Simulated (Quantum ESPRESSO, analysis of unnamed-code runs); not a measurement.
# Sr_i in SrAl2S4 (Cccm): configuration coordinates (+2/+1) (Quantum ESPRESSO), part 2 of 2

How strongly does a change of charge (+2/+1) at Sr_i couple to the lattice of SrAl2S4 (Cccm)? Model: a cell of 56 host atoms with 1 Sr put in.

Quantum ESPRESSO 7.5; Quantum ESPRESSO plane-wave DFT, PBEsol, GBRV 1.5 PBEsol potentials; two charge states of a defect supercell and the line between their minima.

So far: The structure; Relaxation at charge +2; Relaxation at charge +1.

## Step 3: Relaxation at charge +1 (continued)

Level of this step: Quantum ESPRESSO plane-wave DFT, PBEsol, GBRV 1.5 PBEsol potentials; relaxation of all atoms of a defect supercell at fixed charge in a uniform background (Quantum ESPRESSO).

Relaxation path (22 of 29):

```tsv
step	energy less that of the first step (eV)
0	0.0000
1	-0.4379
3	-1.0712
4	-1.3331
5	-1.4506
7	-1.5851
8	-1.6058
9	-1.6218
11	-1.6493
12	-1.6574
13	-1.6627
15	-1.6715
16	-1.6755
17	-1.6789
19	-1.6826
20	-1.6834
21	-1.6841
23	-1.6850
24	-1.6852
25	-1.6854
27	-1.6857
28	-1.6858
```

The atoms that moved most (Å):

```tsv
atom	dx	dy	dz	length
Sr3	0.611	-0.007	-0.004	0.611
Sr2	-0.587	0.016	-0.025	0.588
Sr57	-0.023	-0.006	0.282	0.283
S41	-0.066	-0.106	-0.011	0.125
S34	-0.016	-0.001	-0.122	0.123
S38	0.020	0.020	-0.114	0.118
S47	0.058	-0.090	-0.026	0.110
S27	0.046	0.027	0.093	0.108
```

Levels next to the filling edge at the end (bands from 1, the run's own zero):

```tsv
spin	band	energy (eV)	filled by count
up	161	4.657	yes
up	162	4.696	yes
up	163	4.712	yes
up	164	4.723	yes
up	165	7.872	yes
up	166	8.625	no
up	167	8.719	no
up	168	8.850	no
up	169	8.932	no
up	170	8.960	no
down	160	4.588	yes
down	161	4.660	yes
down	162	4.699	yes
down	163	4.714	yes
down	164	4.726	yes
down	165	8.396	no
down	166	8.643	no
down	167	8.737	no
down	168	8.901	no
down	169	8.948	no
```

First to last step the energy falls by 1.686 eV; the largest move, 0.61 Å, is that of Sr3.

## Step 4: Single points along the line

The straight line between the two minima reduces the change of structure to one coordinate; points past both ends test how harmonic the wells are.

R(λ) = R₀ + λ (R₁ − R₀), centre of mass held: λ = 0 is the minimum of charge +1, λ = 1 that of charge +2. One of the runs, charge +2 at λ = 0:

pw.in reads:

```
&CONTROL
  calculation = 'scf'
  prefix = 'pwscf'
  outdir = './tmp'
  pseudo_dir = './pseudo'
  tprnfor = .true.
  disk_io = 'low'
/
&SYSTEM
  ibrav = 0
  A = 14.69146744
  nat = 57
  ntyp = 3
  ecutwfc = 45
  ecutrho = 360
  nbnd = 172
  occupations = 'smearing'
  smearing = 'fd'
  degauss = 0.00073499
  tot_charge = 2
  nosym = .true.
/
&ELECTRONS
  conv_thr = 6d-08
  electron_maxstep = 100
  mixing_beta = 0.5
  startingpot = 'file'
  startingwfc = 'file'
/
ATOMIC_SPECIES
Sr    87.6200 sr_pbesol_v1.uspp.F.UPF
Al    26.9815 al_pbesol_v1.uspp.F.UPF
S     32.0600 s_pbesol_v1.4.uspp.F.UPF
CELL_PARAMETERS alat
   0.0000000000    0.7055888560    0.7086214552
   0.4026565970    0.0000000000    0.7086214552
   0.4026565970    0.7055888560    0.0000000000
ATOMIC_POSITIONS alat
Sr     0.4025434639    0.3493988044    0.8854641631
Sr     0.5628725689    0.7054598697    0.8854704781
[... 24 atom lines left out ...]
S      0.1087375028    0.6439563839    0.7144421554
[... 2 atom lines left out ...]
S      0.6965443425    0.7668967979    0.7144388503
[... 11 atom lines left out ...]
S      0.7044523568    0.8769317918    0.9477092166
[... 2 atom lines left out ...]
S      0.1007772627    0.1714318382    0.1145927459
S      0.3018154906    0.5338610718    0.1146099604
[... 10 atom lines left out ...]
Sr     0.4026547341    0.7054382398    0.1769069053
K_POINTS gamma
```

Command:

```console
$ OMP_NUM_THREADS=1 mpirun -n 4 pw.x -in pw.in > pw.out
```

The log of the run:

```text
[shortened: banners, details of potentials and solvers, and blank lines are left out]
[banner, memory and clock lines left out]
     gamma-point specific algorithms are used
     one sub-group per band group will be used
     bravais-lattice index     =            0
     lattice parameter (alat)  =      27.7628  a.u.
     unit-cell volume          =    8616.3426 (a.u.)^3
     number of atoms/cell      =           57
     number of atomic types    =            3
     number of electrons       =       328.00
     number of Kohn-Sham states=          172
     kinetic-energy cutoff     =      45.0000  Ry
     charge density cutoff     =     360.0000  Ry
     scf convergence threshold =      6.0E-08
     mixing beta               =       0.5000
     number of iterations used =            8  plain     mixing
     Exchange-correlation= SLA  PW   PSX  PSC
                           (   1   4  10   8   0   0   0)
     crystal axes: (cart. coord. in units of alat)
[...]
The initial density is read from file :
     ./tmp/pwscf.save/charge-density
     Self-consistent Calculation
     iteration #  1     ecut=    45.00 Ry     beta= 0.50
[...]
total energy              =   -1510.84647733 Ry
     estimated scf accuracy    <       3.99666792 Ry
     iteration #  2     ecut=    45.00 Ry     beta= 0.50
[...]
total energy              =   -1512.69236280 Ry
     estimated scf accuracy    <       0.00000053 Ry
     iteration # 13     ecut=    45.00 Ry     beta= 0.50
[...]
k = 0.0000 0.0000 0.0000 ( 21953 PWs)   bands (ev):
   -29.0302 -28.9918 -28.9843 -28.6346 -28.6345 -28.5646 -28.5638 -28.4830
[...]
the Fermi energy is     6.8011 ev
!    total energy              =   -1512.69236290 Ry
     estimated scf accuracy    <       0.00000002 Ry
[...]
convergence has been achieved in  13 iterations
     Forces acting on atoms (cartesian axes, Ry/au):
     atom    1 type  1   force =     0.00008125    0.00084700   -0.00001163
[...]
Total force =     0.031332     Total SCF correction =     0.000259
```

Energies over each state's relaxed minimum (eV):

```tsv
λ	Q (amu½ Å)	charge +2	charge +1
-0.4	-0.378	0.0660	0.0053
0	0.000	0.0335	0.0000
0.5	0.473	0.0082	0.0073
1	0.945	0.0000	0.0303
1.4	1.323	0.0060	0.0601
```

## Step 5: Configuration-coordinate diagram

Each curve is fitted by a parabola E = ½ Ω² Q² through its minimum; S = relaxation energy / ħΩ.

ΔQ = 0.945 amu½ Å, ΔR = 0.155 Å, modal mass 37.1 amu.

```tsv
state	ħΩ (meV)	relaxation energy (eV)	S	largest miss (meV)
charge +2	17.7	0.034	1.89	0.6
charge +1	16.9	0.030	1.79	0.4
```

## Step 6: Results

```json
{
 "ΔQ": "0.95 amu½ Å",
 "relaxation energy of charge plus 2": "0.03 eV",
 "relaxation energy of charge plus 1": "0.03 eV",
 "Huang–Rhys factor of charge plus 1": "1.8"
}
```

In words: The change of charge moves the atoms by ΔQ = 0.95 amu½ Å, and the cell's lattice takes up 0.03 eV (charge +2) and 0.03 eV (charge +1). From the minimum of charge +1 to that of charge +2 the largest moves are 0.03 to 0.04 Å, by 8 S and 2 Sr atoms, 2.9 to 3.6 Å from the defect's centre. These are differences at fixed charge from uncorrected cell energies; ions beyond the cell can't answer, so in an ionic host they are too small. No level is placed here, since that needs the host's edges and a correction. Limits: one start from small random displacements, which can miss a deeper distorted minimum; one cell of 57 atoms at the zone centre, images 11.8 Å apart; that one point can miss the host's band edges, so a level near an edge may be bound by the sampling alone; PBEsol makes the gap too small and tends to spread out bound carriers.

[Logs are printed without paths, hosts, clocks, repeated set-up lines and the standing remarks that a program may print on its own settings, such as how far it seeks lower states.]

[Hosts, paths, dates, database ids (printed as entryN), source tags and the programs' standing remarks are cut or masked in the printed files.]
